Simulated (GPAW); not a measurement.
# Mo on a W site in NaWO3: the Mo L₃ absorption edge

What would an atomic-resolution core-loss or X-ray measurement see at and around this defect? System: Mo on a W site in NaWO3.

Calculated with GPAW 26.7.0; X-ray absorption from dipole matrix elements to empty bands, plane-wave PAW PBE, without spin-orbit coupling.

The database entry behind the starting cell is an old determination (1949), so it need not match the best structure at ambient conditions.

## Step 1: The starting structure

The cell holds 20 atoms: 1 Mo, 3 W, 4 Na and 12 O. Cell: a = 6.686 Å, b = 6.686 Å, c = 6.686 Å, α = 109.5°, β = 109.5°, γ = 109.5°. It derives from NaWO3. Mo on a W site, neutral, in a 20-site supercell of NaWO3.

Coordinates:

```xyz
20
Lattice="3.8600 3.8600 3.8600 -3.8600 3.8600 -3.8600 -3.8600 -3.8600 3.8600" Properties=species:S:1:pos:R:3 pbc="T T T"
Mo    1.8983    1.9453    1.9476
W    -1.9300    1.9300    1.9300
W    -1.9300   -1.9300    1.9300
W    -1.9300    1.9300   -1.9300
Na    0.0000    0.0000    0.0000
Na   -3.8600    0.0000    0.0000
Na    0.0000    0.0000    3.8600
Na    0.0000    3.8600    0.0000
O    -1.9614    3.8507   -1.9529
O    -1.9300    0.0000    1.9300
O    -1.9300    3.8600    1.9300
O     1.9099    3.8551    1.9549
O    -0.0291    1.9044    1.9253
O    -3.8448    1.9426    1.9051
O    -3.8600   -1.9300    1.9300
O    -3.8600    1.9300   -1.9300
O    -5.7777    1.8869   -0.0145
O    -1.9300    1.9300    0.0000
O     1.9244    1.9274    3.8514
O    -1.9300    1.9300    3.8600
```

## Step 2: Relaxation

Bond lengths around the absorber set the edge shape, so the atoms are relaxed before any spectrum.

relax.py

```python
import numpy as np
from ase import Atoms
from ase.parallel import parprint, paropen
from gpaw import GPAW, PW, FermiDirac, Mixer, MixerDif, setup_paths
from ase.optimize import BFGS

atoms = Atoms('MoW3Na4O12',
    cell=[[3.86, 3.86, 3.86],
     [-3.86, 3.86, -3.86],
     [-3.86, -3.86, 3.86]],
    scaled_positions=[[0.5042507, 0.0060818, 0.0063779],
     [0.5, 0.5, 0.5],
     [0, 0, 0.5],
     [0, 0.5, 0],
     [0, 0, 0],
     [0, 0.5, 0.5],
     [0.5, 0, 0.5],
     [0.5, 0.5, 0],
     [0.2458247, 0.7528601, 0.0010916],
     [0.25, 0.25, 0.5],
     [0.75, 0.75, 0.5],
     [0.7525883, 0.2519663, 0.0058259],
     [0.4960692, 0.2504494, 0.2531631],
     [0.498412, 0.7496658, 0.7448121],
     [0, 0.25, 0.75],
     [0, 0.75, 0.25],
     [0.2425426, 0.9928242, 0.7465229],
     [0.25, 0.5, 0.25],
     [0.7485539, 0.0003897, 0.249607],
     [0.75, 0.5, 0.75]],
    pbc=True)
atoms.calc = GPAW(legacy_gpaw=True, mode=PW(450, force_complex_dtype=True), xc='PBE', setups={},
    kpts={'size': (3, 3, 3), 'gamma': True}, occupations=FermiDirac(0.08),
    charge=0, mixer=Mixer(0.1, 5, 50), maxiter=150,
    convergence={'density': 0.0001, 'eigenstates': 1e-6}, txt='relax.txt')
steps = []
opt = BFGS(atoms, logfile='-')
opt.attach(lambda: steps.append([atoms.get_potential_energy(), float(np.linalg.norm(atoms.get_forces(), axis=1).max())]))
done = opt.run(fmax=0.06, steps=35)
out = dict(done=bool(done), steps=steps, frac=atoms.get_scaled_positions().tolist())
import json
with paropen('out.json', 'w') as f:
    json.dump(out, f)
```

Command:

```
$ OMP_NUM_THREADS=1 mpirun -n 4 gpaw python relax.py
```

Numbers of over 12 decimals in the logs are rounded to 6 here.

The log of the run:

```text
Input parameters:
  convergence: {density: 0.0001,
                eigenstates: 1e-06}
  kpts: {gamma: True,
         size: (3, 3, 3)}
  maxiter: 150
  mixer: {backend: pulay,
          beta: 0.1,
          method: separate,
          nmaxold: 5,
          weight: 50}
  mode: {ecut: 450.000000,
         force_complex_dtype: True,
         name: pw}
  occupations: {fixmagmom: False,
                name: fermi-dirac,
[...]
Forces in eV/Ang:
[...]
18 O    -0.00332    0.01696    0.04842
 19 O     0.01660    0.01514   -0.00111
Step     Time          Energy          fmax
BFGS:    0 23:13:14     -144.897257        1.365458
BFGS:    1 23:14:00     -144.937906        0.500770
BFGS:    2 23:14:37     -144.951869        0.212006
BFGS:    3 23:15:04     -144.955264        0.192912
[...]
BFGS:    8 23:19:02     -144.962195        0.060507
BFGS:    9 23:19:23     -144.962365        0.055937
[key lines of the parts left out:]
Converged after 4 iterations.
Dipole moment: (0.926658, 0.765321, 0.044011) |e|*Ang
Free energy:   -144.962365
Fermi level: 7.31323
```

The job ended after 7.7 min (4 MPI ranks of Arm Neoverse V1, shared host; peak memory 0.39 GiB).

In 9 steps the energy fell by 65 meV (energies extrapolated to zero smearing) and the largest force to 0.056 eV/Å. Atom 17 (O; the text counts from 1, the script from 0) is among those that moved most, by 0.04 Å.

## Step 3: The field without a hole

A plain self-consistent run shows whether there is a gap, which decides the set-up of the core-hole run.

scf.py

```python
import numpy as np
from ase import Atoms
from ase.parallel import parprint, paropen
from gpaw import GPAW, PW, FermiDirac, Mixer, MixerDif, setup_paths
from gpaw.test import gen
setup_paths.insert(0, '.')
gen('Mo', name='nch2p', xcname='PBE', corehole=(2, 1, 0), write_xml=True)
from gpaw.mpi import world
world.barrier()

atoms = Atoms('MoW3Na4O12',
    cell=[[3.86, 3.86, 3.86],
     [-3.86, 3.86, -3.86],
     [-3.86, -3.86, 3.86]],
    scaled_positions=[[0.4993671, 0.0003904, 0.0005692],
     [0.4993223, 0.5002997, 0.5005266],
     [0.9992551, 0.0000497, 0.5002236],
     [0.9993181, 0.5000491, 0.0002736],
     [0.9999234, 0.0000371, 0.0000601],
     [0.0001416, 0.5003444, 0.5003345],
     [0.4998259, 0.0000075, 0.5001324],
     [0.4998827, 0.5001611, 0.0000967],
     [0.2473346, 0.7482451, 0.0000521],
     [0.249563, 0.2508437, 0.5014297],
     [0.7490649, 0.7494835, 0.4995104],
     [0.7513438, 0.252757, 0.0015375],
     [0.4987117, 0.251645, 0.2523872],
     [0.4997485, 0.7491142, 0.7484507],
     [0.9993596, 0.250003, 0.7504841],
     [0.9996108, 0.7505058, 0.2502323],
     [0.2473698, 0.0000963, 0.7486124],
     [0.2499105, 0.5005908, 0.2501288],
     [0.7507988, 0.9999591, 0.2521288],
     [0.7489067, 0.4999654, 0.7505707]],
    pbc=True)
atoms.calc = calc = GPAW(legacy_gpaw=True, mode=PW(450, force_complex_dtype=True), xc='PBE', setups={0: 'nch2p'},
    kpts={'size': (3, 3, 3), 'gamma': True}, occupations=FermiDirac(0.05),
    charge=0, mixer=Mixer(0.1, 5, 50), maxiter=150,
    convergence={'density': 0.0001, 'eigenstates': 1e-6}, txt='scf.txt')
energy = atoms.get_potential_energy() + calc.get_reference_energy()
ef = calc.get_fermi_level()
out = dict(energy=energy, fermi=ef, forces=atoms.get_forces().tolist())
parprint(f'all-electron energy {energy:.4f} eV, Fermi level {ef:.4f} eV')
ev = np.array([[calc.get_eigenvalues(k, s) for k in range(len(calc.get_ibz_k_points()))] for s in range(calc.get_number_of_spins())])
out['homo'], out['lumo'], out['counts'] = ev[ev < ef].max(), ev[ev > ef].min(), sorted(set((ev < ef).sum((0, 2)).tolist()))
out['filled'] = (ev[:, 0] < ef).sum(1).tolist()
import json
with paropen('out.json', 'w') as f:
    json.dump(out, f)
```

Command:

```
$ OMP_NUM_THREADS=1 mpirun -n 4 gpaw python scf.py
```

The log of the run:

```text
Input parameters:
  convergence: {density: 0.0001,
                eigenstates: 1e-06}
  kpts: {gamma: True,
         size: (3, 3, 3)}
  maxiter: 150
  mixer: {backend: pulay,
          beta: 0.1,
          method: separate,
          nmaxold: 5,
          weight: 50}
  mode: {ecut: 450.000000,
         force_complex_dtype: True,
         name: pw}
  occupations: {fixmagmom: False,
                name: fermi-dirac,
                width: 0.05}
  setups: {0: nch2p}
  xc: PBE

Initialize ...

[... PAW data sets ...]

Reference energy: -1468613.758310  # eV

Spin-paired calculation

[... convergence settings ...]
Symmetries present (total): 1
  [... symmetry matrices ...]

27 k-points: 3 x 3 x 3 Monkhorst-Pack grid
14 k-points in the irreducible part of the Brillouin zone
       k-points in crystal coordinates                weights
   0:     0.00000000    0.00000000    0.00000000          1/27
   1:     0.00000000    0.00000000    0.33333333          2/27
   2:     0.00000000    0.33333333   -0.33333333          2/27
   3:     0.00000000    0.33333333    0.00000000          2/27
   4:     0.00000000    0.33333333    0.33333333          2/27
   5:     0.33333333   -0.33333333   -0.33333333          2/27
   6:     0.33333333   -0.33333333    0.00000000          2/27
   7:     0.33333333   -0.33333333    0.33333333          2/27
   8:     0.33333333    0.00000000   -0.33333333          2/27
   9:     0.33333333    0.00000000    0.00000000          2/27
          ...
  13:     0.33333333    0.33333333    0.33333333          2/27

Wave functions: Plane wave expansion
  Cutoff energy: 450.000 eV
  Number of coefficients (min, max): 4962, 5017
  Pulay-stress correction: 0.000000 eV/Ang^3 (de/decut=0.000000)
  Using FFTW library
  Wavefunction extrapolation:
    Improved wavefunction reuse through dual PAW basis

Occupation numbers: Fermi-Dirac:
  width: 0.0500  # eV

Eigensolver
   Davidson(niter=2)

Densities:
  Coarse grid: 35*35*35 grid
  Fine grid: 70*70*70 grid
  Total Charge: 0.000000

Density mixing:
  Method: separate
  Backend: pulay
  Linear mixing parameter: 0.1
  old densities: 5
  Width of damping distribution: 1.1
  Damping of long wavelength oscillations: 50

[... Hamiltonian set-up ...]
Number of atoms: 20
Number of atomic orbitals: 128
Number of bands in calculation: 98
Number of valence electrons: 156
Bands to converge: occupied

... initialized

Initializing position-dependent things.

Density initialized from atomic densities
Creating initial wave functions:
  98 bands from LCAO basis set

                   O    W
                              Na
              O      O    W
               O  Na     O
         O       O
            O W    O    Mo
             O      Na
              O
        Na     O

Atomic positions and initial magnetic moments

Positions:
   0 Mo     1.923853    1.926867    1.928247    ( 0.0000,  0.0000,  0.0000)
   1 W     -1.935805    1.926508    1.928260    ( 0.0000,  0.0000,  0.0000)
   2 W      1.926070    1.926453    5.787796    ( 0.0000,  0.0000,  0.0000)
   3 W      1.926122    5.786501    1.928234    ( 0.0000,  0.0000,  0.0000)
   4 Na     3.859329    3.859616    3.859793    ( 0.0000,  0.0000,  0.0000)
   5 Na    -3.862074    0.000585    0.000508    ( 0.0000,  0.0000,  0.0000)
   6 Na    -0.001212   -0.001154    3.859810    ( 0.0000,  0.0000,  0.0000)
[...]
17 O     -1.933123    1.931438   -0.002129    ( 0.0000,  0.0000,  0.0000)
  18 O     -1.934976    5.784708    0.011458    ( 0.0000,  0.0000,  0.0000)
  19 O     -1.936289    1.923443    3.858116    ( 0.0000,  0.0000,  0.0000)

Unit cell:
           periodic     x           y           z      points  spacing
  1. axis:    yes    3.860000    3.860000    3.860000    35     0.1560
  2. axis:    yes   -3.860000    3.860000   -3.860000    35     0.1560
  3. axis:    yes   -3.860000   -3.860000    3.860000    35     0.1560

  Lengths:   6.685716   6.685716   6.685716
  Angles:  109.471221 109.471221 109.471221

Effective grid spacing dv^(1/3) = 0.1751

iter:   1  -164.936810
iter:   2  -153.780772   -0.92  -0.97
iter:   3  -145.011465   -0.40  -1.09
iter:   4  -145.030316   -1.39  -1.44
iter:   5  -145.185000   -2.15  -1.52
iter:   6  -144.884936   -2.00  -1.84
iter:   7  -144.901829   -2.44  -2.51
iter:   8  -144.891611c  -3.96  -2.49
iter:   9  -144.884319c  -3.02  -2.57
iter:  10  -144.880131c  -3.72  -2.72
iter:  11  -144.878919c  -5.20  -3.02
iter:  12  -144.879035c  -4.43  -3.23
iter:  13  -144.878876c  -5.80  -3.54
iter:  14  -144.878866c  -6.53c -3.86
iter:  15  -144.878864c  -6.75c -3.97
iter:  16  -144.878868c  -6.76c -4.15c

Converged after 16 iterations.

Dipole moment: (0.926558, 0.767089, 0.042439) |e|*Ang

Energy contributions relative to reference atoms: (reference = -1468613.758310)

Kinetic:        +88.212359
Potential:      -98.366481
External:        +0.000000
XC:            -134.055709
Entropy (-ST):   -0.073457
Local:           -0.632309
SIC:             +0.000000
--------------------------
Free energy:   -144.915597
Extrapolated:  -144.878868

Showing only first 2 kpts
 Kpt  Band  Eigenvalues  Occupancy
  0    76      5.91918    2.00000
  0    77      5.91931    2.00000
  0    78      5.91940    2.00000
  0    79      8.88081    0.00000

  1    76      6.81124    1.99995
  1    77      6.94616    1.99929
  1    78      7.38176    0.63298
  1    79      8.30383    0.00000

Fermi level: 7.34326

No gap
No difference between direct/indirect transitions

Forces in eV/Ang:
  0 Mo   -0.00963   -0.01867   -0.01314
  1 W     0.00963    0.00691   -0.00795
  2 W     0.00476   -0.00498    0.01311
  3 W    -0.01798    0.01954    0.00561
  4 Na   -0.00246   -0.00213    0.00045
  5 Na   -0.00497   -0.00378   -0.00320
  6 Na   -0.00277   -0.00351   -0.00432
[...]
17 O    -0.01307   -0.03448    0.00876
 18 O    -0.00171    0.01210    0.01890
 19 O     0.00758    0.01221    0.00327
Scalar-relativistic atomic PBE calculation for Mo (Molybdenum, Z=42)
Core hole in 2p state (2p occupation: 6.0)
750 radial gridpoints.
|------------------------------------------------|
|------------------------------------------------|
[... the atom generator's iteration count ...]

Energy contributions:
-------------------------
Kinetic:    +4170.986762
XC:          -123.440067
Potential:  -8094.899286
-------------------------
Total:      -4047.352591

state      eigenvalue         ekin         rmax
-----------------------------------------------
1s^2.0 :  -727.913409   923.883297        0.023
2s^2.0 :  -102.830121   186.951624        0.130
2p^6.0 :   -91.979552   179.937345        0.104
3s^2.0 :   -17.503128    49.305791        0.384
3p^6.0 :   -13.938035    45.590070        0.377
3d^10.0:    -8.121184    40.160970        0.323
4s^2.0 :    -2.363253    11.014222        0.989
4p^6.0 :    -1.414509     8.855203        1.072
4d^5.0 :    -0.137943     3.934393        1.383
5s^1.0 :    -0.150085     1.099519        2.948
5p^0.0 :    -0.038372     0.455888        4.116
-----------------------------------------------
(units: Bohr and Hartree)

Generating PAW setup
Kinetic energy of the core from tauc = 4155.145834655584
Cutoffs:
rc(s)=2.340
rc(p)=2.450
rc(d)=2.450
rc(vbar)=2.340
rc(comp)=2.270
rc(nct)=2.450

Kinetic energy of the core states: 4075.055618
Charge: 0.0
Core electrons: 28.0
Valence electrons: 14.0
Pseudo-core charge: 0.000407
Shape function alpha=1.941
Pseudo-electron charge 7.296005
state    eigenvalue         norm
--------------------------------
4s(2) :    -2.363253     0.496925
5s(1) :    -0.150085     0.978120
4p(6) :    -1.414509     0.335875
5p(0) :    -0.038372     0.985136
4d(5) :    -0.137943     0.661676
*d    :     0.862057
--------------------------------

Diagonalizing with gridspacing h=0.050

state   all-electron     PAW
-------------------------------
4s:      -2.363253    -2.363925
4p:      -1.414509    -1.415820
4d:      -0.137943    -0.139490
*f:                    0.064731
-------------------------------
all-electron energy -1468758.6372 eV, Fermi level 7.3433 eV
```

It took 97 s on 4 MPI ranks; peak memory 0.37 GiB; 6.5 min of CPU time.

The mesh shows no gap, so the system is treated as a metal and the core electron is put at the Fermi level (neutral cell).

## Step 4: Reference energy of the cell

The photon energy needs a difference of total energies, so the cell and mesh of the coming hole run are first run without a hole.

scf.py: that of step 3 with these lines changed.

```diff
@@ -36,3 +36,3 @@
 atoms.calc = calc = GPAW(legacy_gpaw=True, mode=PW(450, force_complex_dtype=True), xc='PBE', setups={0: 'nch2p'},
-    kpts={'size': (3, 3, 3), 'gamma': True}, occupations=FermiDirac(0.05),
+    kpts={'size': (3, 3, 3), 'gamma': True}, occupations=FermiDirac(0.1),
     charge=0, mixer=Mixer(0.1, 5, 50), maxiter=150,
```

The log of the run:

```text
Input parameters:
  convergence: {density: 0.0001,
                eigenstates: 1e-06}
  kpts: {gamma: True,
         size: (3, 3, 3)}
  maxiter: 150
  mixer: {backend: pulay,
          beta: 0.1,
          method: separate,
          nmaxold: 5,
          weight: 50}
  mode: {ecut: 450.000000,
         force_complex_dtype: True,
         name: pw}
  occupations: {fixmagmom: False,
                name: fermi-dirac,
[...]
5s(1) :    -0.150085     0.978120
4p(6) :    -1.414509     0.335875
5p(0) :    -0.038372     0.985136
4d(5) :    -0.137943     0.661676
*d    :     0.862057
--------------------------------

Diagonalizing with gridspacing h=0.050

state   all-electron     PAW
-------------------------------
4s:      -2.363253    -2.363925
4p:      -1.414509    -1.415820
4d:      -0.137943    -0.139490
*f:                    0.064731
-------------------------------
all-electron energy -1468758.6637 eV, Fermi level 7.2991 eV
[key lines of the parts left out:]
Converged after 15 iterations.
Dipole moment: (0.926558, 0.767080, 0.042456) |e|*Ang
Free energy:   -144.995106
Fermi level: 7.29914
```

The job ended after 92 s (4 MPI ranks; peak memory 0.37 GiB).

Reference energy: -1468758.664 eV with the cores included.

[end of part 1 of 3]

[Banner, clock and machine lines of the logs are left out without a mark of their own.]

[Logs are printed without paths, hosts, clocks, repeated set-up lines and the standing remarks that a program may print on its own settings, such as how far it seeks lower states.]

[Hosts, paths, dates, database ids (printed as entryN), source tags and the programs' standing remarks are cut or masked in the printed files.]

[Lists of maxima count a maximum above −3 eV only where it reaches 4 % of the highest in the window and stands out from its surroundings by 2 % of it (1.5 % where it reaches 55 %); shoulders and weaker maxima are passed over, and of the rest the first, up to two pre-edge ones and the few strongest are named.]
